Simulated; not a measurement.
## ZnS (F-43m): Sn_Zn, q = 0

One charge state (0) of a substitutional impurity in ZnS (F-43m), run in a cell of 54 host atoms with 1 Zn taken out and 1 Sn put in.

Main program and level: unnamed code; plane-wave PAW DFT, r2SCAN; relaxation and single points of a defect supercell.

### Step 1. Starting point

The cell holds 54 atoms: 26 Zn, 27 S and 1 Sn. Cell: a = 11.435 Å, b = 11.435 Å, c = 11.435 Å, α = 60.0°, β = 60.0°, γ = 60.0°. It derives from ZnS (space group F-43m). Nearest the centre at fractional (0.667, 0.333, 0.667): Sn47 at 0.00 Å, S22 at 2.33 Å, S40 at 2.33 Å, S24 at 2.33 Å, S28 at 2.33 Å, Zn43 at 3.81 Å, Zn35 at 3.81 Å, Zn11 at 3.81 Å.

Known beforehand: the electronic dielectric constant, 6.09, and the static one, 9.21, computed on the host (DFPT, PBEsol, on the r2SCAN cell), and a cell off the functional's own equilibrium shifts the ionic part.

The cell's shortest repeat is 11.4 Å.

### Step 2. Relaxing the atoms, r2SCAN

Each atom starts 0.05 Å or so off its site in a random direction: a symmetric start keeps its symmetry, and would miss off-centre moves and Jahn–Teller distortions. Forces are taken at one point at (¼, ¼, ¼).

File q0.relax/input.yaml:

```yaml
crystal:
  lattice:
    - [0.0, 8.08548368, 8.08548368]
    - [8.08548368, 0.0, 8.08548368]
    - [8.08548368, 8.08548368, 0.0]
  atoms:
    - { symbol: Zn, position: [0.0, 0.0, 0.0] }
    - { symbol: S, position: [0.25, 0.25, 0.25] }
    - { symbol: Zn, position: [0.0, 0.0, 0.33333333] }
    - { symbol: S, position: [0.25, 0.25, 0.58333333] }
    - { symbol: Zn, position: [0.0, 0.0, 0.66666667] }
    - { symbol: S, position: [0.25, 0.25, 0.91666667] }
    - { symbol: Zn, position: [0.0, 0.33333333, 0.0] }
    - { symbol: S, position: [0.25, 0.58333333, 0.25] }
    - { symbol: Zn, position: [0.0, 0.33333333, 0.33333333] }
    - { symbol: S, position: [0.25, 0.58333333, 0.58333333] }
    - { symbol: Zn, position: [0.0, 0.33333333, 0.66666667] }
    - { symbol: S, position: [0.25, 0.58333333, 0.91666667] }
    - { symbol: Zn, position: [0.0, 0.66666667, 0.0] }
    - { symbol: S, position: [0.25, 0.91666667, 0.25] }
    - { symbol: Zn, position: [0.0, 0.66666667, 0.33333333] }
    - { symbol: S, position: [0.25, 0.91666667, 0.58333333] }
    - { symbol: Zn, position: [0.0, 0.66666667, 0.66666667] }
    - { symbol: S, position: [0.25, 0.91666667, 0.91666667] }
    - { symbol: Zn, position: [0.33333333, 0.0, 0.0] }
    - { symbol: S, position: [0.58333333, 0.25, 0.25] }
    - { symbol: Zn, position: [0.33333333, 0.0, 0.33333333] }
    - { symbol: S, position: [0.58333333, 0.25, 0.58333333] }
    - { symbol: Zn, position: [0.33333333, 0.0, 0.66666667] }
    - { symbol: S, position: [0.58333333, 0.25, 0.91666667] }
    - { symbol: Zn, position: [0.33333333, 0.33333333, 0.0] }
    - { symbol: S, position: [0.58333333, 0.58333333, 0.25] }
    - { symbol: Zn, position: [0.33333333, 0.33333333, 0.33333333] }
    - { symbol: S, position: [0.58333333, 0.58333333, 0.58333333] }
    - { symbol: Zn, position: [0.33333333, 0.33333333, 0.66666667] }
    - { symbol: S, position: [0.58333333, 0.58333333, 0.91666667] }
    - { symbol: Zn, position: [0.33333333, 0.66666667, 0.0] }
    - { symbol: S, position: [0.58333333, 0.91666667, 0.25] }
    - { symbol: Zn, position: [0.33333333, 0.66666667, 0.33333333] }
    - { symbol: S, position: [0.58333333, 0.91666667, 0.58333333] }
    - { symbol: Zn, position: [0.33333333, 0.66666667, 0.66666667] }
    - { symbol: S, position: [0.58333333, 0.91666667, 0.91666667] }
    - { symbol: Zn, position: [0.66666667, 0.0, 0.0] }
    - { symbol: S, position: [0.91666667, 0.25, 0.25] }
    - { symbol: Zn, position: [0.66666667, 0.0, 0.33333333] }
    - { symbol: S, position: [0.91666667, 0.25, 0.58333333] }
    - { symbol: Zn, position: [0.66666667, 0.0, 0.66666667] }
    - { symbol: S, position: [0.91666667, 0.25, 0.91666667] }
    - { symbol: Zn, position: [0.66666667, 0.33333333, 0.0] }
    - { symbol: S, position: [0.91666667, 0.58333333, 0.25] }
    - { symbol: Zn, position: [0.66666667, 0.33333333, 0.33333333] }
    - { symbol: S, position: [0.91666667, 0.58333333, 0.58333333] }
    - { symbol: Sn, position: [0.66666667, 0.33333333, 0.66666667] }
    - { symbol: S, position: [0.91666667, 0.58333333, 0.91666667] }
    - { symbol: Zn, position: [0.66666667, 0.66666667, 0.0] }
    - { symbol: S, position: [0.91666667, 0.91666667, 0.25] }
    - { symbol: Zn, position: [0.66666667, 0.66666667, 0.33333333] }
    - { symbol: S, position: [0.91666667, 0.91666667, 0.58333333] }
    - { symbol: Zn, position: [0.66666667, 0.66666667, 0.66666667] }
    - { symbol: S, position: [0.91666667, 0.91666667, 0.91666667] }
  host:
    repeats: [3, 3, 3]
    atoms:
      - { symbol: Zn, position: [0.0, 0.0, 0.0] }
      - { symbol: S, position: [0.75, 0.75, 0.75] }
basis:
  ecutwfc: 500
  xc_grid: 2
hamiltonian:
  xc: r2scan
  pseudopotentials: { kind: paw, paw: { folder: soft_1 } }
kpoints:
  mp_grid: { grid: [1, 1, 1], shift: [0.25, 0.25, 0.25] }
scf:
  occupations: { method: fixed }
  max_iter: 100
output:
  forces: true
  charged_corrections:
    epsilon: 6.09
    static_epsilon: 9.21
    defect_position: [0.666667, 0.333333, 0.666667]
relax:
  f_tol: 0.02
  max_steps: 80
  random_displacement: { amplitude: 0.05, seed: 999 }
checkpoint:
  write: "../q0.relax.run"
  compress: false
  write_wavefunctions: true
  write_every: 100000
```

On the command line:

```sh
$ dft run input.yaml --threads 4 --pin off --max-ram 15073MiB --backend cpu --events-out ev --progress --plain --runs-dir out
```

Numbers of over 12 decimals in the logs are rounded to 6 here.

Output:

```text
[... repeated set-up lines and file paths are left out, and long positions are rounded to six places ...]
Engine: dft, aarch64-unknown-linux-gnu
Pseudopotentials: kind: paw
Pseudopotential: Zn, paw, valence charge 12, recommended cutoff 500 eV (meta_gga), soft_1/Zn.paw
Pseudopotential: S, paw, valence charge 6, recommended cutoff 500 eV (meta_gga), soft_1/S.paw
Pseudopotential: Sn, paw, valence charge 14, recommended cutoff 500 eV (meta_gga), soft_1/Sn.paw
Functional definition: r2SCAN
  parameter k0 = 0.174
  parameter k1 = 0.065
  parameter a1 = 4.9479
  exchange = r2scan_x(k0 = k0, k1 = k1, a1 = a1)
  correlation = r2scan_c
Crystal: 54 atoms, lattice volume = 1057.178 Å³
Basis set: ecut = 500 eV, 26813 PW (Γ), exchange–correlation on 180×180×180 points (8 copies of the dense FFT grid, shifted against one another)
Bands: 298, of which v1, the nominal top of the filled ones, is band 244 counted from 1 (243 counted from 0)
Symmetry: 1 space group operations
k-points: 1
Non-local potential: Zn, projectors of the file, l = 0: 2, l = 1: 2, l = 2: 3, l = 3: 1
Non-local potential: S, projectors of the file, l = 0: 2, l = 1: 2, l = 2: 1
Non-local potential: Sn, projectors of the file, l = 0: 2, l = 1: 2, l = 2: 2, l = 3: 1
PAW form: soft (Blöchl's): semilocal exchange-correlation on the pseudo side does not see the compensation charge
PAW frozen core: Zn, regenerated for the run's functional (the file was generated under x = pbe(κ = 0.804, μ = 0.219515), c = pbe(β = 0.066725))
PAW frozen core: S, regenerated for the run's functional (the file was generated under x = pbe(κ = 0.804, μ = 0.219515), c = pbe(β = 0.066725))
PAW frozen core: Sn, regenerated for the run's functional (the file was generated under x = pbe(κ = 0.804, μ = 0.219515), c = pbe(β = 0.066725))
PAW one-centre angular grid: Zn, 590 points (default); XC on 160 Gauss nodes
PAW one-centre angular grid: S, 302 points (default); XC on 160 Gauss nodes
PAW one-centre angular grid: Sn, 590 points (default); XC on 160 Gauss nodes
Initial density: superposition of atomic densities (chi_scale 0.1, normalization cell, long waves kept (reshape's long-wave potential 0.09 eV rms))
Initial wavefunctions: pseudopotential atomic-orbital guess
Functional: x = r2scan, c = r2scan; τ floored in thin density (d = 2e-4 eV/Å³)
SCF iter   1: F=—  HF=-117010.232997 eV  |F-HF|=—  |Δ(HF+E_count)|=         —  Δρ=5.33e-2  dr2=1.84e1  dr2_τ=4.26e-1  ethr=3.10e-3  ⟨swp⟩=5.0  Hψ=1089  notcnv=0  defer=49
preconditioner: auto → Resta (q_TF=auto, 2.398 Å⁻¹)  ε∞=5.3  [insulator: Δε(μ)=0.590 eV  Ē_g=12.178 eV  n_scr=258 (ndim 8)  ℏωp=25.2 eV  f_vac=0.000  ε∞_Penn≈5.3]
SCF iter   2: F=—  HF=-117008.147011 eV  |F-HF|=—  |Δ(HF+E_count)|=    2.09e0  Δρ=1.86e-2  dr2=3.15e0  dr2_τ=4.63e-2  ethr=3.10e-3  ⟨swp⟩=3.0  Hψ=548  notcnv=0  defer=48
SCF iter   3: F=—  HF=-117008.251261 eV  |F-HF|=—  |Δ(HF+E_count)|=   1.04e-1  Δρ=1.30e-2  dr2=1.24e0  dr2_τ=1.27e-2  ethr=6.45e-4  ⟨swp⟩=2.0  Hψ=464  notcnv=0  defer=51
SCF iter   4: F=—  HF=-117008.207027 eV  |F-HF|=—  |Δ(HF+E_count)|=   4.42e-2  Δρ=3.86e-3  dr2=1.02e-1  dr2_τ=1.73e-3  ethr=2.55e-4  ⟨swp⟩=3.0  Hψ=466  notcnv=0  defer=52
SCF iter   5: F=—  HF=-117008.228938 eV  |F-HF|=—  |Δ(HF+E_count)|=   2.19e-2  Δρ=9.17e-4  dr2=1.64e-2  dr2_τ=6.48e-4  ethr=2.08e-5  ⟨swp⟩=3.0  Hψ=498  notcnv=0  defer=52
SCF iter   6: F=—  HF=-117008.228654 eV  |F-HF|=—  |Δ(HF+E_count)|=   2.84e-4  Δρ=4.66e-4  dr2=1.49e-3  dr2_τ=2.52e-5  ethr=3.36e-6  ⟨swp⟩=3.0  Hψ=497  notcnv=0  defer=52
SCF iter   7: F=—  HF=-117008.229615 eV  |F-HF|=—  |Δ(HF+E_count)|=   9.61e-4  Δρ=3.00e-4  dr2=5.99e-4  dr2_τ=5.91e-6  ethr=3.04e-7  ⟨swp⟩=2.0  Hψ=510  notcnv=0  defer=52
SCF iter   8: F=—  HF=-117008.229514 eV  |F-HF|=—  |Δ(HF+E_count)|=   1.02e-4  Δρ=9.04e-5  dr2=6.38e-5  dr2_τ=1.77e-6  ethr=1.23e-7  ⟨swp⟩=2.0  Hψ=462  notcnv=0  defer=52
SCF iter   9: F=-117008.229514 eV  HF=-117008.229511 eV  |F-HF|=2.92e-6  |Δ(HF+E_count)|=   2.41e-6  Δρ=3.61e-5  dr2=6.49e-6  dr2_τ=8.59e-8  ethr=2.05e-9  ⟨swp⟩=3.0  Hψ=1279  notcnv=0
SCF 1 converged in 9 iterations: F = -117008.229514 eV  dr2 = 6.49e-6
  greatest PAW one-centre occupation: 0.991 electrons in one spin orbital (limit 2), on the Sn atom at site 46 (counted from 0), in its partial waves of l = 2
relax step   1: F+E_penalty+E_count = -117008.22951426 eV  Δ(F+E_penalty+E_count) = +0.000e0 eV  max|allowed force component| = 2.629e0 eV/Å  Δτ_max = 0.0000 Å  (9 SCF iters, dr2 threshold 1.00e-5 eV, accepted)
[... the SCF cycles and remarks between the steps are left out from here to the last step ...]
relax step   2: F+E_penalty+E_count = -117010.22367681 eV  Δ(F+E_penalty+E_count) = -1.994e0 eV  max|allowed force component| = 1.248e0 eV/Å  Δτ_max = 0.1989 Å  (6 SCF iters, dr2 threshold 1.00e-4 eV, accepted)
relax step   3: F+E_penalty+E_count = -117010.77224400 eV  Δ(F+E_penalty+E_count) = -5.486e-1 eV  max|allowed force component| = 2.234e-1 eV/Å  Δτ_max = 0.1959 Å  (6 SCF iters, dr2 threshold 9.73e-5 eV, accepted)
relax step   4: F+E_penalty+E_count = -117010.84835788 eV  Δ(F+E_penalty+E_count) = -7.611e-2 eV  max|allowed force component| = 9.095e-2 eV/Å  Δτ_max = 0.2000 Å  (7 SCF iters, dr2 threshold 3.12e-6 eV, accepted)
relax step   5: F+E_penalty+E_count = -117010.89481868 eV  Δ(F+E_penalty+E_count) = -4.646e-2 eV  max|allowed force component| = 1.214e-1 eV/Å  Δτ_max = 0.1967 Å  (8 SCF iters, dr2 threshold 5.17e-7 eV, accepted)
relax step   6: F+E_penalty+E_count = -117010.90983612 eV  Δ(F+E_penalty+E_count) = -1.502e-2 eV  max|allowed force component| = 1.527e-1 eV/Å  Δτ_max = 0.1942 Å  (7 SCF iters, dr2 threshold 2.44e-6 eV, accepted)
relax step   7: F+E_penalty+E_count = -117010.92259075 eV  Δ(F+E_penalty+E_count) = -1.275e-2 eV  max|allowed force component| = 4.684e-2 eV/Å  Δτ_max = 0.0519 Å  (5 SCF iters, dr2 threshold 2.33e-5 eV, accepted)
SCF iter   1: F=—  HF=-117010.919153 eV  |F-HF|=—  |Δ(HF+E_count)|=         —  Δρ=3.98e-4  dr2=1.06e-3  dr2_τ=4.05e-3  ethr=1.57e-6  ⟨swp⟩=6.0  Hψ=759  notcnv=0  defer=52
SCF iter   2: F=—  HF=-117010.922755 eV  |F-HF|=—  |Δ(HF+E_count)|=   3.60e-3  Δρ=2.12e-4  dr2=2.11e-4  dr2_τ=7.35e-6  ethr=2.17e-7  ⟨swp⟩=3.0  Hψ=568  notcnv=0  defer=52
SCF iter   3: F=—  HF=-117010.922840 eV  |F-HF|=—  |Δ(HF+E_count)|=   8.51e-5  Δρ=7.14e-5  dr2=3.17e-5  dr2_τ=1.08e-6  ethr=4.32e-8  ⟨swp⟩=2.0  Hψ=329  notcnv=0  defer=52
SCF iter   4: F=—  HF=-117010.923464 eV  |F-HF|=—  |Δ(HF+E_count)|=   6.23e-4  Δρ=2.83e-5  dr2=5.63e-6  dr2_τ=6.72e-8  ethr=6.49e-9  ⟨swp⟩=2.0  Hψ=488  notcnv=0  defer=48
SCF iter   5: F=—  HF=-117010.923462 eV  |F-HF|=—  |Δ(HF+E_count)|=   1.70e-6  Δρ=9.28e-6  dr2=1.24e-6  dr2_τ=2.06e-8  ethr=1.15e-9  ⟨swp⟩=2.0  Hψ=461  notcnv=0  defer=48
SCF iter   6: F=-117010.923462 eV  HF=-117010.923462 eV  |F-HF|=6.64e-9  |Δ(HF+E_count)|=   1.34e-8  Δρ=2.05e-6  dr2=7.76e-8  dr2_τ=2.09e-9  ethr=2.05e-11  ⟨swp⟩=4.0  Hψ=1285  notcnv=0
SCF 8 converged in 6 iterations: F = -117010.923462 eV  dr2 = 7.76e-8
relax step   8: F+E_penalty+E_count = -117010.92346188 eV  Δ(F+E_penalty+E_count) = -8.711e-4 eV  max|allowed force component| = 7.328e-3 eV/Å  Δτ_max = 0.0099 Å  (6 SCF iters, accepted)
NSCF: frozen V_eff on 1 k-points
the band table was solved once a step of the walk had ended and its energy, with any forces and stress, was formed, with the checks that follow a solve (1325 applications of the Hamiltonian). They found nothing against the state; [...]
iter 1 solved again at ethr=1.59e-11 eV; its pass at ethr=3.10e-3 eV (dr2=7.75e-8 eV) is discarded
SCF iter   1: F=—  HF=-117010.923462 eV  |F-HF|=—  |Δ(HF+E_count)|=         —  Δρ=2.05e-6  dr2=7.74e-8  dr2_τ=2.10e-9  ethr=1.59e-11  ⟨swp⟩=1.0  Hψ=828  notcnv=0
SCF iter   2: F=-117010.923462 eV  HF=-117010.923462 eV  |F-HF|=2.31e-9  |Δ(HF+E_count)|=   1.18e-8  Δρ=1.39e-6  dr2=3.84e-8  dr2_τ=2.96e-10  ethr=1.59e-11  ⟨swp⟩=3.0  Hψ=778  notcnv=0
SCF 9 converged in 2 iterations: F = -117010.923462 eV  dr2 = 3.84e-8
NSCF: frozen V_eff on 1 k-points
the band table was solved once a step of the walk had ended and its energy, with any forces and stress, was formed, with the checks that follow a solve (914 applications of the Hamiltonian). They found nothing against the state; [...]
SCF converged after 2 iterations
Free energy (F): -117010.923462 eV
Harris-Foulkes:  -117010.923462 eV  (|F-HF|=2.31e-9)
Internal energy: -117010.923462 eV  (E = F + TS)
E sigma→0 (E₀):  -117010.923462 eV
Fermi energy:    6.847347 eV
--- Per-component energies (eV) ---
  E_band       = -97.966441
  E_kinetic    = 6838.993448
  E_local      = -60211.999011  (includes V_loc(G=0)·N_el)
  E_nonlocal   = 22561.684803
  E_hartree    = 23155.430749
  E_xc         = -4207.878793
  E_vxc        = -3834.317317  (∫ρ·V_xc dr)
  E_paw        = -70878.937698  (= ΣΔE_a)
  E_vpaw       = -11950.304937  (= ΣTr[D̂ρ^β])
  E_aug_tail   = 0.001955  (compensation charges beyond the density's cutoff)
  E_vtau       = 187.114945  (kinetic-family band-sum trace: ∫τ·v_τ [+ j·A + Jᵃ·Aᵃ] dr)
  E_ewald      = -34261.242495
  E_core_change = -6.976419  (= ΣΔE_core)
  E_smearing   = -0.000000  (= −TS)
  E_closure    = -0.000000  (closes the sum)
  Σ components = -117010.923462   (vs F -117010.923462, Δ=0.00e0)
--- Forces (eV/Å), atoms counted from 1 ---
  atom   1  Zn     0.00019955    -0.00020941     0.00017668
  atom   2  S      0.00104608     0.00273846     0.00096694
  [... 8 atoms left out ...]
  atom  11  Zn    -0.00202634    -0.00517230    -0.00428741
  [... 10 atoms left out ...]
  atom  22  S     -0.00734900    -0.00380115    -0.00494199
  [... 1 atom left out ...]
  atom  24  S      0.00391638     0.00409214     0.00311737
  atom  25  Zn    -0.00502475    -0.00002519     0.00344652
  [... 2 atoms left out ...]
  atom  28  S      0.00405619     0.00474246     0.00327014
  [... 6 atoms left out ...]
  atom  35  Zn    -0.00564108     0.00377417    -0.00034024
  [... 4 atoms left out ...]
  atom  40  S      0.00285503     0.00275428     0.00211635
  [... 2 atoms left out ...]
  atom  43  Zn    -0.00527613    -0.00707085    -0.00207224
  [... 3 atoms left out ...]
  atom  47  Sn     0.00349558     0.00225404     0.00349710
  [... 5 atoms left out ...]
  atom  53  Zn    -0.00569212    -0.00183862    -0.00671028
  [... 1 atom left out ...]
  max |Σ_I F_I| component: 4.31e-4 eV/Å
--- Band table (eV) ---
  k-point 0: bands = ["-14.9739", "-14.9738", "-14.9696", "-14.9385", [... 290 left out ...] "12.8973", "12.9359", "12.9969", "13.0751"]
--- Relaxed structure (8 steps of the walk, 8 accepted, 0 SCFs on fresh bases) ---
  F+E_penalty+E_count = -117010.92346188 eV   max|allowed force component| = 7.328e-3 eV/Å
  atoms:
    - { symbol: Zn, position: [-0.001052, -0.003221, -0.002013] }
    - { symbol: S, position: [0.252265, 0.248734, 0.251287] }
    [... 8 atoms left out ...]
    - { symbol: Zn, position: [0.010935, 0.328331, 0.661746] }
    [... 10 atoms left out ...]
    - { symbol: S, position: [0.592472, 0.258240, 0.591606] }
    [... 1 atom left out ...]
    - { symbol: S, position: [0.563963, 0.229662, 0.960532] }
    - { symbol: Zn, position: [0.321992, 0.331620, 0.005767] }
    [... 2 atoms left out ...]
    - { symbol: S, position: [0.563940, 0.627208, 0.562954] }
    [... 6 atoms left out ...]
    - { symbol: Zn, position: [0.321978, 0.672393, 0.664981] }
    [... 4 atoms left out ...]
    - { symbol: S, position: [0.961586, 0.229612, 0.563019] }
    [... 2 atoms left out ...]
    - { symbol: Zn, position: [0.662699, 0.328314, 0.009987] }
    [... 3 atoms left out ...]
    - { symbol: Sn, position: [0.689029, 0.354693, 0.688020] }
    [... 5 atoms left out ...]
    - { symbol: Zn, position: [0.662667, 0.676612, 0.661661] }
    [... 1 atom left out ...]
```

The job ended after 4.1 min (4 threads of Arm Neoverse V1, shared host; peak memory 2.9 GiB).

The steps of the relaxation:

| step | energy less that of the first step (eV) | largest force component (eV/Å) |
| --- | --- | --- |
| 1 | 0.0000 | 2.6290 |
| 2 | -1.9942 | 1.2479 |
| 3 | -2.5427 | 0.2234 |
| 4 | -2.6188 | 0.0909 |
| 5 | -2.6653 | 0.1214 |
| 6 | -2.6803 | 0.1527 |
| 7 | -2.6931 | 0.0468 |
| 8 | -2.6939 | 0.0073 |

The atoms that moved most (Å, from the sites as typed, ahead of the random displacement, the mean shift of all atoms taken out):

```csv
atom,dx,dy,dz,length
Sn47,0.354,0.354,0.354,0.613
S40,-0.321,0.199,0.199,0.427
S28,0.198,-0.321,0.198,0.427
S24,0.198,0.198,-0.321,0.426
S22,0.142,0.141,0.141,0.245
Zn51,-0.045,-0.105,0.041,0.122
Zn35,0.041,-0.105,-0.045,0.122
Zn25,0.041,-0.045,-0.105,0.121
```

The largest force component ends at 0.0073 eV/Å, within the tolerance of 0.02 eV/Å. The energy fell by 2.69 eV, counted from the randomly displaced start.

Neighbours of Sn47 at the end:

```
atom  distance (Å)
 S24         2.633
 S28         2.633
 S40         2.633
 S22         2.702
Zn53         3.406
Zn11         3.407
Zn43         3.407
 S46         3.880
 S30         3.880
 S42         3.881
```

[end of part 1 of 2]

[Logs are printed without paths, hosts, clocks, repeated set-up lines and the standing remarks that a program may print on its own settings, such as how far it seeks lower states.]

[Hosts, paths, dates, database ids (printed as entryN), source tags and the programs' standing remarks are cut or masked in the printed files.]

[A defect's name tells the site on which it was built; relaxed atoms can leave that site.]

[For some hosts the program warned that the k-mesh of the response run may be too coarse for force constants and the static dielectric constant; such warnings are not shown here.]
